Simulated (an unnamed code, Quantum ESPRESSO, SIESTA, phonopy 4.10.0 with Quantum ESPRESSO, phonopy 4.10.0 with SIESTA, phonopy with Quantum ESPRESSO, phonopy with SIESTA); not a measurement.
## BN (P6_3/mmc): converging finite-displacement phonons

Which setting is enough for the force constants of BN (P6_3/mmc)?

Main program and level: Quantum ESPRESSO 7.5; DFT LDA, scalar-relativistic, plane waves, JTH PAW pseudopotentials (first level).

This is a report of a sequence of runs, with most program output left out.

The database entry behind the starting cell differs from later determinations by our own check (about 0.3 % short, minor phase), so it need not match the best structure at ambient conditions.

### Step 1. The structure

The structure is hexagonal, space group P6_3/mmc (No. 194). Conventional cell: a = 2.498 Å, b = 2.498 Å, c = 6.636 Å, α = 90.00°, β = 90.00°, γ = 120.00°. B has 3 N at 1.44 Å nearest. N has 3 B at 1.44 Å nearest. Farther neighbours and most contacts between anions are not listed.

### Step 2. A probe with smearing

A cheap run with smearing and empty bands tells whether the crystal has a gap, which sets the smearing width and the k meshes later on.

This step: DFT LDA, scalar-relativistic, plane waves, PAW; PAW set soft_1 (unnamed code).

input.yaml

```yaml
crystal:
  lattice:
    - [2.49824, 0.0, 0.0]
    - [-1.24912, 2.1635393048, 0.0]
    - [0.0, 0.0, 6.6357]
  atoms:
    - { symbol: B, position: [0.3333333333, 0.6666666667, 0.25] }
    - { symbol: B, position: [0.6666666667, 0.3333333333, 0.75] }
    - { symbol: "N", position: [0.3333333333, 0.6666666667, 0.75] }
    - { symbol: "N", position: [0.6666666667, 0.3333333333, 0.25] }
kpoints:
  mp_grid: { grid: [9, 9, 4] }
hamiltonian:
  xc: lda
  pseudopotentials: { kind: paw, paw: { folder: soft_1 }, xc_functional: pbe }
scf:
  occupations: { method: gaussian, width: 0.1 }
output:
  forces: true
  stress: true
  eigenvalues: true
```

Run with:

```
> dft run input.yaml --threads 4 --pin off --max-ram 9216MiB --backend cpu --events-out ev --progress --plain --runs-dir out
```

Wall time 0.46 s (4 threads of Arm Neoverse V1, shared host); peak memory 0.28 GiB; 1.4 s of CPU time.

Worked out from the results:

| Property | Result |
| --- | --- |
| pressure | -3.116 GPa |
| gap on the k-mesh | 4.226 eV |
| volume per atom | 8.967 Å³ |

A gap of 4.2 eV opens on this mesh, so the crystal is taken as an insulator; the start stands at -3.1 GPa.

### Step 3. Relaxing the cell, Quantum ESPRESSO LDA

A level has its own equilibrium cell, which is sought here; levels that aren't relaxed below take the first one's cell. Plane waves with JTH PAW potentials: the basis doesn't move with the atoms and converges with the cutoff.

This step: DFT LDA, scalar-relativistic, plane waves, JTH PAW pseudopotentials (Quantum ESPRESSO 7.5).

relax.py

```python
import os
import numpy as np
from ase.io import read, write
from ase.calculators.espresso import Espresso, EspressoProfile
from ase.constraints import FixSymmetry
from ase.optimize import BFGS
from ase.filters import FrechetCellFilter

def calculator(label):
    return Espresso(profile=EspressoProfile(command='mpirun -n 4 pw.x -nk 4', pseudo_dir=os.path.abspath('pseudo')), directory=label,
                    pseudopotentials={'B': 'B.upf', 'N': 'N.upf'}, kpts=(9, 9, 4),
                    input_data=dict(ecutwfc=68.0, ecutrho=340.0, occupations='smearing', smearing='gaussian', degauss=0.002, conv_thr=1e-10,
                                    mixing_beta=0.7, electron_maxstep=200, tprnfor=True, tstress=True))

atoms = read('POSCAR')
atoms.set_constraint(FixSymmetry(atoms, symprec=1e-3))
atoms.calc = calculator('relax')
opt = BFGS(FrechetCellFilter(atoms), trajectory='relax.traj')
if not opt.run(fmax=0.002, steps=80):
    raise RuntimeError('relaxation not converged')
print('cell', atoms.cell.cellpar().round(4), 'volume per atom', round(atoms.get_volume() / len(atoms), 4))
```

POSCAR

```
B  N 
 1.0000000000000000
     2.4982400000000000    0.0000000000000000    0.0000000000000000
    -1.2491200000000000    2.1635393048000000    0.0000000000000000
     0.0000000000000000    0.0000000000000000    6.6356999999999999
 B   N  
   2   2
Direct
  0.3333333332999999  0.6666666666999999  0.2500000000000000
  0.6666666667000001  0.3333333333000000  0.7500000000000000
  0.3333333332999999  0.6666666666999999  0.7500000000000000
  0.6666666667000001  0.3333333333000000  0.2500000000000000
```

Run with:

```
> python relax.py
```

Step by step:

| step | energy less that of the first step (eV) | volume (Å³) |
| --- | --- | --- |
| 1 | 0.0000 | 35.87 |
| 2 | -0.0017 | 35.79 |
| 3 | -0.0041 | 35.52 |
| 4 | -0.0041 | 35.52 |
| 5 | -0.0052 | 34.82 |
| 6 | -0.0051 | 34.56 |
| 7 | -0.0051 | 34.46 |
| 8 | -0.0051 | 34.47 |

| conventional cell, symmetrised | before | after | change |
| --- | --- | --- | --- |
| a (Å) | 2.498 | 2.488 | -0.4 % |
| b (Å) | 2.498 | 2.488 | -0.4 % |
| c (Å) | 6.636 | 6.431 | -3.1 % |
| volume (Å³/atom) | 8.97 | 8.62 | -3.9 % |

Final coordinates:

```cif
data_structure
_symmetry_space_group_name_H-M 'P 1'
_symmetry_Int_Tables_number 1
_cell_length_a 2.4877
_cell_length_b 2.4877
_cell_length_c 6.4314
_cell_angle_alpha 90.000
_cell_angle_beta 90.000
_cell_angle_gamma 120.000
_cell_volume 34.47
loop_
_atom_site_label
_atom_site_type_symbol
_atom_site_fract_x
_atom_site_fract_y
_atom_site_fract_z
_atom_site_occupancy
B1 B 0.33333 0.66667 0.25000 1
B2 B 0.66667 0.33333 0.75000 1
N3 N 0.33333 0.66667 0.75000 1
N4 N 0.66667 0.33333 0.25000 1
```

Worked out from the results:

```yaml
volume_per_atom: 8.617 Å³
```

The cutoff is raised for this step, since the stress converges more slowly than the forces and a low one would shrink the cell.

### Step 4. Forces on displaced atoms, Quantum ESPRESSO LDA (own cell)

At the zone centre all cells move alike, so single atoms of the unit cell are moved, by 0.02 Å along the few directions that symmetry leaves unlike. A plane-wave run of another program serves as the yardstick of the series.

forces.py

```python
import os
import numpy as np
from ase.io import read, write
from ase.calculators.espresso import Espresso, EspressoProfile
from glob import glob

def calculator(label):
    return Espresso(profile=EspressoProfile(command='mpirun -n 4 pw.x -nk 4', pseudo_dir=os.path.abspath('pseudo')), directory=label,
                    pseudopotentials={'B': 'B.upf', 'N': 'N.upf'}, kpts=(9, 9, 4),
                    input_data=dict(ecutwfc=50.0, ecutrho=250.0, occupations='smearing', smearing='gaussian', degauss=0.002, conv_thr=1e-10,
                                    mixing_beta=0.7, electron_maxstep=200, tprnfor=True, tstress=False))

forces = []
for name in sorted(glob('POSCAR-*')):
    atoms = read(name, format='vasp')
    atoms.calc = calculator(name.replace('POSCAR', 'disp'))
    forces.append(atoms.get_forces())
    print(name, 'energy', round(atoms.get_potential_energy(), 6), 'eV  largest force', round(float(abs(forces[-1]).max()), 5), 'eV/A', flush=True)
np.save('forces.npy', np.array(forces))
```

POSCAR

```
B  N 
 1.0000000000000000
     2.4876732072089536    0.0000000000000000    0.0000000000000000
    -1.2438366036044768    2.1543881937568634    0.0000000000000000
     0.0000000000000000    0.0000000000000000    6.4313545000000021
 B   N  
   2   2
Direct
  0.3333333333333333  0.6666666666666666  0.2500000000000000
  0.6666666666666666  0.3333333333333333  0.7500000000000000
  0.3333333333333333  0.6666666666666666  0.7500000000000000
  0.6666666666666666  0.3333333333333333  0.2500000000000000
```

displace.py

```python
import phonopy
from phonopy.interface.calculator import read_crystal_structure, write_supercells_with_displacements

cell, info = read_crystal_structure('POSCAR', interface_mode='vasp')
ph = phonopy.Phonopy(cell, supercell_matrix=[1, 1, 1], primitive_matrix='P')
ph.generate_displacements(distance=0.02)
write_supercells_with_displacements('vasp', ph.supercell, ph.supercells_with_displacements)
ph.save('phonopy_disp.yaml')
print(len(ph.supercells_with_displacements), 'displaced supercells of', len(ph.supercell), 'atoms')
```

Run with:

```
> python displace.py
> python forces.py
```

The largest force component is 0.31 eV/Å. The forces are taken at 50 Ry, well under the cutoff of the relaxation, so they carry a larger basis error.

### Step 5. Force constants by phonopy, Quantum ESPRESSO LDA (own cell)

Forces over shifts give the constants, symmetry fills in the rest, and the drift of the forces is removed so that the acoustic modes vanish at Γ.

phonons.py

```python
import numpy as np
import phonopy

ph = phonopy.load('phonopy_disp.yaml', produce_fc=False, is_nac=False)
f = np.load('forces.npy')
ph.forces = f - f.mean(axis=1, keepdims=True)
ph.produce_force_constants()
ph.symmetrize_force_constants()
ph.run_qpoints([[0, 0, 0]])
print('THz', np.round(ph.qpoints.frequencies[0], 3))
ph.set_irreps([0, 0, 0], degeneracy_tolerance=0.05)
ph.show_irreps()
```

Run with:

```
> python phonons.py
```

Worked out from the results:

- highest optical zone-centre mode (no LO-TO term): 1387 cm⁻¹
- lowest optical zone-centre mode: 52.33 cm⁻¹

No LO-TO term; unit eigenvectors of the mass-weighted matrix. Modes at Γ, with each element's share of the kinetic energy:

| mode | frequency (cm⁻¹) | B % | N % |
| --- | --- | --- | --- |
| 1 | 0.0 | 44 | 56 |
| 2 | 0.0 | 44 | 56 |
| 3 | 0.0 | 44 | 56 |
| 4 | 52.3 | 44 | 56 |
| 5 | 52.3 | 44 | 56 |
| 6 | 121.2 | 44 | 56 |
| 7 | 748.6 | 56 | 44 |
| 8 | 810.5 | 56 | 44 |
| 9 | 1387.3 | 56 | 44 |
| 10 | 1387.3 | 56 | 44 |
| 11 | 1387.3 | 56 | 44 |
| 12 | 1387.3 | 56 | 44 |

Displacements in mode 4 (52.3 cm⁻¹), the largest set to 1:
```
B1  -0.16 -1.00  0.00
B2   0.16  1.00  0.00
N3   0.16  1.00  0.00
N4  -0.16 -1.00  0.00
```

Displacements in mode 12 (1387.3 cm⁻¹), the largest set to 1:
```
B1   1.00  0.11  0.00
B2  -1.00 -0.11  0.00
N3   0.77  0.08  0.00
N4  -0.77 -0.08  0.00
```

The lowest optical mode at Γ lies at 52 cm⁻¹.

### Step 6. Displaced cells, cutoff 600 Ry

The cutoff sets the plane-wave basis or, with atomic orbitals, the real-space grid on which the energy ripples as atoms move; second derivatives magnify both errors, so it is scanned. Strictly confined atomic orbitals (DZP) keep the basis small; forces then carry an error of the basis and a ripple from the real-space grid.

This step: DFT LDA, numerical atomic orbitals (DZP), PseudoDojo norm-conserving pseudopotentials converted to PSML (SIESTA 5.4.2).

forces.py

```python
import os
import numpy as np
from ase.io import read, write
from ase.units import Rydberg
from ase.calculators.siesta import Siesta
from ase.calculators.siesta.parameters import Species
from glob import glob

def calculator(label):
    return Siesta(label='siesta', directory=label, command='mpirun -n 4 siesta < PREFIX.fdf > PREFIX.out', xc='PW92', basis_set='DZP',
                  energy_shift=0.005 * Rydberg, mesh_cutoff=600 * Rydberg, spin='non-polarized', pseudo_path=os.path.abspath('pseudo'), symlink_pseudos=True,
                  species=[Species(symbol=e, basis_set='DZP', pseudopotential=e + '.psml') for e in ['B', 'N']],
                  fdf_arguments={'kgrid.MonkhorstPack': ['9 0 0 0.0', '0 9 0 0.0', '0 0 4 0.0'], 'SCF.DM.Tolerance': 1e-6, 'MaxSCFIterations': 200, 'SCF.MustConverge': True,
                                 'ElectronicTemperature': '0.01 eV', 'SCF.Mixer.Weight': 0.2, 'SCF.Mixer.History': 8, 'Diag.ParallelOverK': True})

forces = []
for name in sorted(glob('POSCAR-*')):
    atoms = read(name, format='vasp')
    atoms.calc = calculator(name.replace('POSCAR', 'disp'))
    forces.append(atoms.get_forces())
    print(name, 'energy', round(atoms.get_potential_energy(), 6), 'eV  largest force', round(float(abs(forces[-1]).max()), 5), 'eV/A', flush=True)
np.save('forces.npy', np.array(forces))
```

POSCAR is that of step 4.

displace.py is that of step 4.

Run with:

```
> python displace.py
> python forces.py
```

The largest force component is 0.34 eV/Å.

### Step 7. From forces to phonons, cutoff 600 Ry

phonons.py is that of step 5.

Run with:

```
> python phonons.py
```

The highest optical mode goes from 1387 cm⁻¹ in the first run to 1450 cm⁻¹ in the same cell.

### Step 8. The two compared: Quantum ESPRESSO LDA JTH PAW 50 (own cell) and SIESTA LDA DZP, grid 600 Ry

Modes are matched by rank at each shared wavevector, so modes of unlike symmetry can be paired where their order differs.

Numbers from this step:

```yaml
root_mean_square_difference: 43.61 cm⁻¹
largest_difference: 63.12 cm⁻¹
```

Mode numbers are those of the first run; the acoustic modes at Γ are left out. Frequencies side by side, by row:

| q (reciprocal lattice) | mode | Quantum ESPRESSO LDA JTH PAW 50 (own cell) (cm⁻¹) | SIESTA LDA DZP, grid 600 Ry (cm⁻¹) |
| --- | --- | --- | --- |
| 0 0 0 | 4 | 52.33 | 61.94 |
| 0 0 0 | 5 | 52.33 | 61.94 |
| 0 0 0 | 6 | 121.2 | 120.8 |
| 0 0 0 | 7 | 748.6 | 724 |
| 0 0 0 | 8 | 810.5 | 788.3 |
| 0 0 0 | 9 | 1387 | 1450 |
| 0 0 0 | 10 | 1387 | 1450 |
| 0 0 0 | 11 | 1387 | 1450 |
| 0 0 0 | 12 | 1387 | 1450 |

The largest difference on the solved modes is 63.1 cm⁻¹, 4.5 % of the first level's highest frequency, between 1387 and 1450 cm⁻¹ as paired by rank.

### Step 9. Displaced cells, cutoff 80 Ry

Changes to forces.py since step 6:

```diff
@@ -10,3 +10,3 @@
     return Siesta(label='siesta', directory=label, command='mpirun -n 4 siesta < PREFIX.fdf > PREFIX.out', xc='PW92', basis_set='DZP',
-                  energy_shift=0.005 * Rydberg, mesh_cutoff=600 * Rydberg, spin='non-polarized', pseudo_path=os.path.abspath('pseudo'), symlink_pseudos=True,
+                  energy_shift=0.005 * Rydberg, mesh_cutoff=80 * Rydberg, spin='non-polarized', pseudo_path=os.path.abspath('pseudo'), symlink_pseudos=True,
                   species=[Species(symbol=e, basis_set='DZP', pseudopotential=e + '.psml') for e in ['B', 'N']],
```

POSCAR is that of step 6.

displace.py is that of step 6.

Run with:

```
> python displace.py
> python forces.py
```

Hardware: 4 MPI ranks.

The largest force component is 0.35 eV/Å.

### Step 10. Force constants by phonopy, cutoff 80 Ry

phonons.py is that of step 7.

Run with:

```
> python phonons.py
```

The highest optical mode goes from 1387 cm⁻¹ in the first run to 1461 cm⁻¹ in the same cell.

### Step 11. The two compared: Quantum ESPRESSO LDA JTH PAW 50 (own cell) and SIESTA LDA DZP, grid 80 Ry

Modes are paired by rank here, not by symmetry.

Worked out from the results:

```yaml
root_mean_square_difference: 80.92 cm⁻¹
largest_difference: 132.2 cm⁻¹
```

Mode numbers are those of the first run; the acoustic modes at Γ are left out. Frequencies side by side, by row:

| q (reciprocal lattice) | mode | Quantum ESPRESSO LDA JTH PAW 50 (own cell) (cm⁻¹) | SIESTA LDA DZP, grid 80 Ry (cm⁻¹) |
| --- | --- | --- | --- |
| 0 0 0 | 4 | 52.33 | 178.6 |
| 0 0 0 | 5 | 52.33 | 184.6 |
| 0 0 0 | 6 | 121.2 | 184.6 |
| 0 0 0 | 7 | 748.6 | 738.2 |
| 0 0 0 | 8 | 810.5 | 800.5 |
| 0 0 0 | 9 | 1387 | 1459 |
| 0 0 0 | 10 | 1387 | 1459 |
| 0 0 0 | 11 | 1387 | 1461 |
| 0 0 0 | 12 | 1387 | 1461 |

The largest difference on the solved modes is 132.2 cm⁻¹, 9.5 % of the first level's highest frequency, between 52 and 185 cm⁻¹ as paired by rank.

### Step 12. Displaced cells, cutoff 150 Ry

Changes to forces.py since step 9:

```diff
@@ -10,3 +10,3 @@
     return Siesta(label='siesta', directory=label, command='mpirun -n 4 siesta < PREFIX.fdf > PREFIX.out', xc='PW92', basis_set='DZP',
-                  energy_shift=0.005 * Rydberg, mesh_cutoff=80 * Rydberg, spin='non-polarized', pseudo_path=os.path.abspath('pseudo'), symlink_pseudos=True,
+                  energy_shift=0.005 * Rydberg, mesh_cutoff=150 * Rydberg, spin='non-polarized', pseudo_path=os.path.abspath('pseudo'), symlink_pseudos=True,
                   species=[Species(symbol=e, basis_set='DZP', pseudopotential=e + '.psml') for e in ['B', 'N']],
```

POSCAR is that of step 9.

displace.py is that of step 9.

Run with:

```
> python displace.py
> python forces.py
```

The largest force component is 0.34 eV/Å.

### Step 13. Force constants by phonopy, cutoff 150 Ry

phonons.py is that of step 10.

Run with:

```
> python phonons.py
```

The highest optical mode goes from 1387 cm⁻¹ in the first run to 1452 cm⁻¹ in the same cell.

### Step 14. The two compared: Quantum ESPRESSO LDA JTH PAW 50 (own cell) and SIESTA LDA DZP, grid 150 Ry

Worked out from the results:

```
root-mean-square difference : 45.94 cm⁻¹
largest difference          : 64.51 cm⁻¹
```

Mode numbers are those of the first run; the acoustic modes at Γ are left out. Frequencies side by side, by row:

| q (reciprocal lattice) | mode | Quantum ESPRESSO LDA JTH PAW 50 (own cell) (cm⁻¹) | SIESTA LDA DZP, grid 150 Ry (cm⁻¹) |
| --- | --- | --- | --- |
| 0 0 0 | 4 | 52.33 | 79.86 |
| 0 0 0 | 5 | 52.33 | 79.86 |
| 0 0 0 | 6 | 121.2 | 123.1 |
| 0 0 0 | 7 | 748.6 | 724.2 |
| 0 0 0 | 8 | 810.5 | 788.6 |
| 0 0 0 | 9 | 1387 | 1451 |
| 0 0 0 | 10 | 1387 | 1451 |
| 0 0 0 | 11 | 1387 | 1452 |
| 0 0 0 | 12 | 1387 | 1452 |

The largest difference on the solved modes is 64.5 cm⁻¹, 4.7 % of the first level's highest frequency, between 1387 and 1452 cm⁻¹ as paired by rank.

### Step 15. Displaced cells, cutoff 250 Ry

Changes to forces.py since step 12:

```diff
@@ -10,3 +10,3 @@
     return Siesta(label='siesta', directory=label, command='mpirun -n 4 siesta < PREFIX.fdf > PREFIX.out', xc='PW92', basis_set='DZP',
-                  energy_shift=0.005 * Rydberg, mesh_cutoff=150 * Rydberg, spin='non-polarized', pseudo_path=os.path.abspath('pseudo'), symlink_pseudos=True,
+                  energy_shift=0.005 * Rydberg, mesh_cutoff=250 * Rydberg, spin='non-polarized', pseudo_path=os.path.abspath('pseudo'), symlink_pseudos=True,
                   species=[Species(symbol=e, basis_set='DZP', pseudopotential=e + '.psml') for e in ['B', 'N']],
```

POSCAR is that of step 12.

displace.py is that of step 12.

Run with:

```
> python displace.py
> python forces.py
```

The largest force component is 0.34 eV/Å.

### Step 16. From forces to phonons, cutoff 250 Ry

phonons.py is that of step 13.

Run with:

```
> python phonons.py
```

The highest optical mode goes from 1387 cm⁻¹ in the first run to 1452 cm⁻¹ in the same cell.

### Step 17. Side by side: Quantum ESPRESSO LDA JTH PAW 50 (own cell) and SIESTA LDA DZP, grid 250 Ry

Numbers from this step:

```yaml
root_mean_square_difference: 46.51 cm⁻¹
largest_difference: 64.2 cm⁻¹
```

(Continued in part 2 of 2.)

[Host names and launcher messages were left out of these logs when they were recorded.]

[Logs are printed without paths, hosts, clocks, repeated set-up lines and the standing remarks that a program may print on its own settings, such as how far it seeks lower states.]

[Hosts, paths, dates, database ids (printed as entryN), source tags and the programs' standing remarks are cut or masked in the printed files.]
